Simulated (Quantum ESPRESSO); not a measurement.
# Monolayer H-WTe2: surface electronic structure, part 9 of 10

Aim: the bands that angle-resolved photoemission would see on monolayer H-WTe2, and the vacuum level. Spin–orbit coupling is left out of the bands unless a step names it.

Quantum ESPRESSO 7.5; DFT, PBEsol, plane waves, ultrasoft GBRV pseudopotentials, scalar-relativistic.

So far. Step 2 (The crystal that the slab is cut from): At this level the gap is 0.94 eV on the k-mesh of the self-consistent run, which can miss the band edges. Step 9 (Maps in the surface zone): In the map at -0.30 eV the intensity peaks 1.05 Å⁻¹ from the map's centre (the map runs past the first zone), and 27 % of the points pass 30 % of that peak; the grid step of 0.11 Å⁻¹ is coarse against sharp contours.

### 10. Other settings: self-consistent run

The geometry of step 4 again, with the smearing width and the solver changed.

This step: DFT, PBEsol, plane waves, ultrasoft GBRV pseudopotentials, scalar-relativistic; changed: diagonalization = "cg", degauss = 0.01984 (Quantum ESPRESSO 7.5).

Other settings are tried.

The input, scf.in:

```
&control
  calculation = 'scf'
  prefix = 'pes'
  outdir = './tmp'
  pseudo_dir = './pp'
  tprnfor = .true.
/
&system
  ibrav = 0
  nat = 3
  ntyp = 2
  ecutwfc = 40.0
  ecutrho = 200.0
  occupations = 'smearing'
  nbnd = 21
  smearing = 'fd'
  degauss = 0.01984
/
&electrons
  conv_thr = 1.8e-08
  mixing_beta = 0.3
  electron_maxstep = 120
  mixing_mode = 'local-TF'
  diagonalization = 'cg'
/
ATOMIC_SPECIES
Te 127.6000 te_pbesol_v1.uspp.F.UPF
W 183.8400 w_pbesol_v1.2.uspp.F.UPF
CELL_PARAMETERS angstrom
 3.452810450 0.000000000 0.000000000
 -1.726405220 2.990221560 0.000000000
 0.000000000 0.000000000 18.587538120
ATOMIC_POSITIONS crystal
Te 0.666666670 0.333333330 0.598621090
W 0.333333330 0.666666670 0.500000000
Te 0.666666670 0.333333330 0.401378910
K_POINTS automatic
12 12 1 0 0 0
```

Command:

```sh
OMP_NUM_THREADS=1 mpirun -n 4 pw.x -nk 4 -in scf.in > scf.out
```

Output:

```text
[banner, memory and clock lines left out]
Program PWSCF v.7.5 starts

          URL

     Message from routine setup:
     using ibrav=0 with symmetry is DISCOURAGED, use correct ibrav instead

     G-vector sticks info

     bravais-lattice index     =            0
     lattice parameter (alat)  =       6.5249  a.u.
     unit-cell volume          =    1295.0740 (a.u.)^3
     number of atoms/cell      =            3
     number of atomic types    =            2
     number of electrons       =        26.00
     number of Kohn-Sham states=           21
     kinetic-energy cutoff     =      40.0000  Ry
     charge density cutoff     =     200.0000  Ry
     scf convergence threshold =      1.8E-08
     mixing beta               =       0.3000
     number of iterations used =            8  local-TF  mixing
     Exchange-correlation= SLA  PW   PSX  PSC
                           (   1   4  10   8   0   0   0)

     celldm(1)=   6.524866  celldm(2)=   0.000000  celldm(3)=   0.000000
     celldm(4)=   0.000000  celldm(5)=   0.000000  celldm(6)=   0.000000

     crystal axes: (cart. coord. in units of alat)
               a(1) = (   1.000000   0.000000   0.000000 )
               a(2) = (  -0.500000   0.866025   0.000000 )
               a(3) = (   0.000000   0.000000   5.383307 )

     reciprocal axes: (cart. coord. in units 2 pi/alat)
               b(1) = (  1.000000  0.577350 -0.000000 )
               b(2) = (  0.000000  1.154701  0.000000 )
               b(3) = (  0.000000 -0.000000  0.185759 )

     PseudoPot. # 1 for Te read from file:
     ./pp/te_pbesol_v1.uspp.F.UPF
     Pseudo is Ultrasoft + core correction, Zval =  6.0
     Generated by new atomic code, or converted to UPF format
     Using radial grid of  891 points,  5 beta functions with:
                l(1) =   0
                l(2) =   0
                l(3) =   1
                l(4) =   1
                l(5) =   2
     Q(r) pseudized with  6 coefficients,  rinner =    1.800   1.800   1.800
                                                       1.800   1.800

     PseudoPot. # 2 for W  read from file:
     ./pp/w_pbesol_v1.2.uspp.F.UPF
     Pseudo is Ultrasoft + core correction, Zval = 14.0
     Generated by new atomic code, or converted to UPF format
     Using radial grid of  923 points,  8 beta functions with:
                l(1) =   0
                l(2) =   0
                l(3) =   0
                l(4) =   1
                l(5) =   1
                l(6) =   2
                l(7) =   2
                l(8) =   3
     Q(r) pseudized with  6 coefficients,  rinner =    1.350   1.350   1.350
                                                       1.350   1.350   1.350
                                                       1.350

     atomic species   valence    mass     pseudopotential
     Te                6.00   127.60000     Te( 1.00)
     W                14.00   183.84000     W ( 1.00)

     12 Sym. Ops. (no inversion) found

   Cartesian axes

     site n.     atom                  positions (alat units)
         1        Te     tau(   1) = (   0.5000000   0.2886751   3.2225610  )
         2        W      tau(   2) = (  -0.0000000   0.5773503   2.6916534  )
         3        Te     tau(   3) = (   0.5000000   0.2886751   2.1607458  )

     number of k points=    19  Fermi-Dirac smearing, width (Ry)=  0.0198
                       cart. coord. in units 2pi/alat
        k(    1) = (   0.0000000   0.0000000   0.0000000), wk =   0.0138889
        k(    2) = (   0.0000000   0.0962250   0.0000000), wk =   0.0833333
        k(    3) = (   0.0000000   0.1924501   0.0000000), wk =   0.0833333
        k(    4) = (   0.0000000   0.2886751   0.0000000), wk =   0.0833333
        k(    5) = (   0.0000000   0.3849002   0.0000000), wk =   0.0833333
        k(    6) = (   0.0000000   0.4811252   0.0000000), wk =   0.0833333
        k(    7) = (   0.0000000  -0.5773503   0.0000000), wk =   0.0416667
        k(    8) = (   0.0833333   0.1443376   0.0000000), wk =   0.0833333
        k(    9) = (   0.0833333   0.2405626   0.0000000), wk =   0.1666667
        k(   10) = (   0.0833333   0.3367877   0.0000000), wk =   0.1666667
        k(   11) = (   0.0833333   0.4330127   0.0000000), wk =   0.1666667
        k(   12) = (   0.0833333   0.5292377   0.0000000), wk =   0.1666667
        k(   13) = (   0.1666667   0.2886751   0.0000000), wk =   0.0833333
        k(   14) = (   0.1666667   0.3849002   0.0000000), wk =   0.1666667
        k(   15) = (   0.1666667   0.4811252   0.0000000), wk =   0.1666667
        k(   16) = (   0.1666667   0.5773503   0.0000000), wk =   0.0833333
        k(   17) = (   0.2500000   0.4330127   0.0000000), wk =   0.0833333
        k(   18) = (   0.2500000   0.5292377   0.0000000), wk =   0.1666667
        k(   19) = (   0.3333333   0.5773503   0.0000000), wk =   0.0277778

     Dense  grid:    61917 G-vectors     FFT dimensions: (  30,  30, 160)

     Smooth grid:    44175 G-vectors     FFT dimensions: (  27,  27, 144)

     Initial potential from superposition of free atoms

     starting charge      25.8993, renormalised to      26.0000

     negative rho (up, down):  6.492E-02 0.000E+00
     Starting wfcs are   21 randomized atomic wfcs

     per-process dynamical memory:    55.3 Mb

     Self-consistent Calculation

     iteration #  1     ecut=    40.00 Ry     beta= 0.30
     CG style diagonalization
     ethr =  1.00E-02,  avg # of iterations =  3.3

     Threshold (ethr) on eigenvalues was too large:
     Diagonalizing with lowered threshold

     CG style diagonalization
     ethr =  8.97E-04,  avg # of iterations =  2.0

     negative rho (up, down):  6.554E-02 0.000E+00

     total energy              =    -211.93516755 Ry
     estimated scf accuracy    <       0.23658037 Ry

     iteration #  2     ecut=    40.00 Ry     beta= 0.30
     CG style diagonalization
     ethr =  9.10E-04,  avg # of iterations =  3.0

     negative rho (up, down):  6.678E-02 0.000E+00

     total energy              =    -211.91536061 Ry
     estimated scf accuracy    <       0.11976537 Ry

     iteration #  3     ecut=    40.00 Ry     beta= 0.30
     CG style diagonalization
     ethr =  4.61E-04,  avg # of iterations =  3.1

     negative rho (up, down):  6.739E-02 0.000E+00

     total energy              =    -211.91420572 Ry
     estimated scf accuracy    <       0.02190611 Ry

     iteration #  4     ecut=    40.00 Ry     beta= 0.30
     CG style diagonalization
     c_bands:  1 eigenvalues not converged
     c_bands:  1 eigenvalues not converged
     ethr =  8.43E-05,  avg # of iterations =  3.9

[...]
total energy              =    -211.91577299 Ry
     estimated scf accuracy    <       0.00144918 Ry

     iteration #  9     ecut=    40.00 Ry     beta= 0.30
     CG style diagonalization
     ethr =  5.57E-06,  avg # of iterations =  3.4

     negative rho (up, down):  6.717E-02 0.000E+00

     total energy              =    -211.91547455 Ry
     estimated scf accuracy    <       0.00112869 Ry

     iteration # 10     ecut=    40.00 Ry     beta= 0.30
     CG style diagonalization
     c_bands:  1 eigenvalues not converged
     ethr =  4.34E-06,  avg # of iterations =  3.4

     negative rho (up, down):  6.846E-02 0.000E+00

     total energy              =    -211.91574177 Ry
     estimated scf accuracy    <       0.00026082 Ry

     iteration # 11     ecut=    40.00 Ry     beta= 0.30
     CG style diagonalization
     c_bands:  1 eigenvalues not converged
     ethr =  1.00E-06,  avg # of iterations =  3.5

     negative rho (up, down):  6.844E-02 0.000E+00

     total energy              =    -211.91578396 Ry
     estimated scf accuracy    <       0.00001858 Ry

     iteration # 12     ecut=    40.00 Ry     beta= 0.30
     CG style diagonalization
     ethr =  7.14E-08,  avg # of iterations =  3.5

     negative rho (up, down):  6.808E-02 0.000E+00

     total energy              =    -211.91579163 Ry
     estimated scf accuracy    <       0.00000502 Ry

     iteration # 13     ecut=    40.00 Ry     beta= 0.30
     CG style diagonalization
     ethr =  1.93E-08,  avg # of iterations =  3.1

     negative rho (up, down):  6.804E-02 0.000E+00

     total energy              =    -211.91578886 Ry
     estimated scf accuracy    <       0.00001700 Ry

     iteration # 14     ecut=    40.00 Ry     beta= 0.30
     CG style diagonalization
     ethr =  1.93E-08,  avg # of iterations =  3.2

     negative rho (up, down):  6.810E-02 0.000E+00

     total energy              =    -211.91579066 Ry
     estimated scf accuracy    <       0.00000040 Ry

     iteration # 15     ecut=    40.00 Ry     beta= 0.30
     CG style diagonalization
     ethr =  1.54E-09,  avg # of iterations =  3.5

     negative rho (up, down):  6.806E-02 0.000E+00

     total energy              =    -211.91579076 Ry
     estimated scf accuracy    <       0.00000009 Ry

     iteration # 16     ecut=    40.00 Ry     beta= 0.30
     CG style diagonalization
     ethr =  3.62E-10,  avg # of iterations =  3.5

     negative rho (up, down):  6.808E-02 0.000E+00

     total energy              =    -211.91579078 Ry
     estimated scf accuracy    <       0.00000006 Ry

     iteration # 17     ecut=    40.00 Ry     beta= 0.30
     CG style diagonalization
     ethr =  2.14E-10,  avg # of iterations =  3.0

     negative rho (up, down):  6.808E-02 0.000E+00

     End of self-consistent calculation

          k = 0.0000 0.0000 0.0000 (  5603 PWs)   bands (ev):

   -72.7117 -36.9723 -36.8538 -36.8538 -12.2492 -11.0921  -4.7748  -1.1595
    -0.5497  -0.5497   0.3978   0.4152   0.4152   4.5334   4.5334   4.7866
     4.7866   4.9944   5.4638   5.9748   7.2757

          k = 0.0000 0.0962 0.0000 (  5601 PWs)   bands (ev):

   -72.7114 -36.9703 -36.8630 -36.8562 -12.1379 -11.0171  -4.6466  -1.2684
    -0.8386  -0.4558   0.2527   0.3592   0.4091   4.0966   4.1274   4.5581
     4.6541   5.1977   5.5927   6.1714   7.7104

          k = 0.0000 0.1925 0.0000 (  5557 PWs)   bands (ev):

   -72.7105 -36.9653 -36.8877 -36.8618 -11.8130 -10.7990  -4.2823  -1.5883
    -1.5837  -0.1928  -0.1338   0.0643   0.3666   3.1608   3.6415   4.0607
     4.9036   5.5171   5.9597   6.4819   8.0870

          k = 0.0000 0.2887 0.0000 (  5555 PWs)   bands (ev):

   -72.7092 -36.9588 -36.9216 -36.8699 -11.3053 -10.4618  -3.7780  -2.5570
    -2.1777  -0.5720  -0.4031   0.1297   0.1776   2.6824   3.5774   3.6715
     5.1097   5.9665   6.5208   6.8116   7.6979

          k = 0.0000 0.3849 0.0000 (  5524 PWs)   bands (ev):

   -72.7080 -36.9552 -36.9521 -36.8776 -10.6822 -10.0598  -3.8805  -2.9949
    -2.9792  -0.9437  -0.7072  -0.1232   0.5436   2.7336   3.2764   4.0381
     5.2134   6.0302   6.7794   6.9827   7.6626

          k = 0.0000 0.4811 0.0000 (  5490 PWs)   bands (ev):

   -72.7070 -36.9792 -36.9470 -36.8835 -10.0924  -9.7015  -4.7338  -3.7107
    -2.6864  -1.1862  -0.8312  -0.0606   0.7814   3.0161   3.1948   4.4187
     4.9131   5.2456   6.7929   7.1972   8.0601

          k = 0.0000-0.5774 0.0000 (  5486 PWs)   bands (ev):

   -72.7067 -36.9882 -36.9451 -36.8858  -9.8252  -9.5501  -5.1152  -3.9966
    -2.5956  -1.2700  -0.8618   0.0875   0.8547   3.2045   3.2568   4.2417
     4.5673   5.2503   6.7561   7.5220   8.0119

          k = 0.0833 0.1443 0.0000 (  5567 PWs)   bands (ev):

   -72.7108 -36.9669 -36.8792 -36.8605 -11.9197 -10.8705  -4.3991  -1.4623
    -1.3376  -0.3002  -0.1764   0.3286   0.4011   3.4332   3.6892   4.0868
     4.8254   5.4325   5.8496   6.4207   8.0736

          k = 0.0833 0.2406 0.0000 (  5557 PWs)   bands (ev):

[...]
4.9977   5.8492   6.3348   6.8049   8.1821

          k = 0.0833 0.3368 0.0000 (  5540 PWs)   bands (ev):

[...]
5.0645   6.3838   6.9589   7.0296   7.5783

          k = 0.0833 0.4330 0.0000 (  5541 PWs)   bands (ev):

[...]
5.0067   5.7321   7.0966   7.3773   8.1124

          k = 0.0833 0.5292 0.0000 (  5496 PWs)   bands (ev):

[...]
4.6048   4.8321   7.5602   7.6999   8.2744

          k = 0.1667 0.2887 0.0000 (  5551 PWs)   bands (ev):

[...]
5.0135   6.3808   6.9089   7.3034   7.8577

          k = 0.1667 0.3849 0.0000 (  5530 PWs)   bands (ev):

[...]
5.0544   6.6744   7.0522   7.5513   8.0224

          k = 0.1667 0.4811 0.0000 (  5524 PWs)   bands (ev):

[...]
5.1743   5.4179   7.7414   7.9318   8.2941

          k = 0.1667 0.5774 0.0000 (  5512 PWs)   bands (ev):

   -72.7064 -36.9774 -36.9438 -36.9069  -9.6537  -9.4252  -4.7651  -3.9083
    -2.4975  -1.8715  -1.3729  -0.8161   0.8649   3.0076   3.6800   3.7024
     4.7117   5.2466   7.9068   8.0447   8.5995

          k = 0.2500 0.4330 0.0000 (  5525 PWs)   bands (ev):

   -72.7067 -36.9637 -36.9452 -36.9114  -9.9138  -9.5685  -4.1342  -3.4661
    -2.4756  -2.1558  -1.9442  -0.5849   0.7767   2.7824   3.3187   3.4762
     5.3500   5.9950   7.3778   7.9910   8.0489

          k = 0.2500 0.5292 0.0000 (  5515 PWs)   bands (ev):

   -72.7062 -36.9652 -36.9429 -36.9249  -9.5544  -9.3498  -4.3521  -3.8257
    -2.6912  -2.2084  -2.0555  -0.8163   0.9779   2.7790   3.1867   3.8616
     5.2528   5.6992   6.8648   8.1648   8.8757

          k = 0.3333 0.5774 0.0000 (  5490 PWs)   bands (ev):

   -72.7061 -36.9547 -36.9419 -36.9406  -9.4230  -9.2654  -4.1180  -3.8923
    -3.1850  -2.3190  -2.0801  -0.8848   1.1685   2.5387   3.0162   4.2109
     5.2537   5.9913   6.2479   8.2079   9.6012

     the Fermi energy is     1.7246 ev

!    total energy              =    -211.91579079 Ry
     estimated scf accuracy    <          2.0E-09 Ry
     smearing contrib. (-TS)   =      -0.00973551 Ry
     internal energy E=F+TS    =    -211.90605528 Ry

     The total energy is F=E-TS. E is the sum of the following terms:
     one-electron contribution =    -788.91588090 Ry
     hartree contribution      =     395.61951961 Ry
     xc contribution           =     -69.86186711 Ry
     ewald contribution        =     251.25217312 Ry

     convergence has been achieved in  17 iterations

     negative rho (up, down):  6.808E-02 0.000E+00

     Forces acting on atoms (cartesian axes, Ry/au):

     atom    1 type  1   force =     0.00000000    0.00000000    0.00639107
     atom    2 type  2   force =     0.00000000    0.00000000    0.00000000
     atom    3 type  1   force =     0.00000000    0.00000000   -0.00639107

     Total force =     0.009038     Total SCF correction =     0.000058

     XML data file, charge density, pseudopotentials, collected wavefunctions

                                        0.00s GPU  (    4686 calls)
```

The job ended after 31 s (4 MPI ranks of Arm Neoverse V2, shared host).

Residual by cycle:

cycle, log10 residual and a bar from the least value:
```
        1        0.5 ##############################
        2        0.2 #############################
        4       -1.2 ########################
        5       -0.9 #########################
        7       -1.2 ########################
        8       -1.7 ######################
       10       -2.4 ###################
       11       -3.6 ###############
       13       -3.6 ###############
       14       -5.3 #########
       16       -6.1 #####
       17       -7.6
```

The run finished with changed settings (diagonalization = "cg" and degauss = 0.01984); it serves as a test.

### 11. Other settings: planar potential

pp.x writes the bare plus Hartree potential and average.x takes its planar mean, whose flat part in the vacuum is the vacuum level.

The input, pp.in:

```
&inputpp
  prefix = 'pes'
  outdir = './tmp'
  filplot = 'v.dat'
  plot_num = 11
/
```

The input, average.in:

```
1
v.dat
1.0
400
3
3.779
```

Command:

```sh
OMP_NUM_THREADS=1 pp.x -in pp.in > pp.out
OMP_NUM_THREADS=1 average.x < average.in > average.out
```

Output:

```text
[banner, memory and clock lines left out]
Program POST-PROC v.7.5 starts

          URL

     ./tmp/pes.save/

     IMPORTANT: XC functional enforced from input :
     Exchange-correlation= PBESOL
                           (   1   4  10   8   0   0   0)
     Any further DFT definition will be discarded
     Please, verify this is what you really want

     G-vector sticks info

     negative rho (up, down):  6.808E-02 0.000E+00

     Calling punch_plot, plot_num =  11
     Writing data to file  v.dat
     Message from routine chdens:
     namelist plot not found or invalid, exiting
```

It took 2 s on 1 MPI rank.

The run finished with changed settings (diagonalization = "cg" and degauss = 0.01984); it serves as a test.

[end of part 9 of 10]

[Logs are printed without paths, hosts, clocks, repeated set-up lines and the standing remarks that a program may print on its own settings, such as how far it seeks lower states.]

[Hosts, paths, dates, database ids (printed as entryN), source tags and the programs' standing remarks are cut or masked in the printed files.]

[Maps of the electrostatic potential energy from the unnamed code leave out the sawtooth potential of an applied field or a dipole correction, so their vacuum need not be flat; work functions include it.]
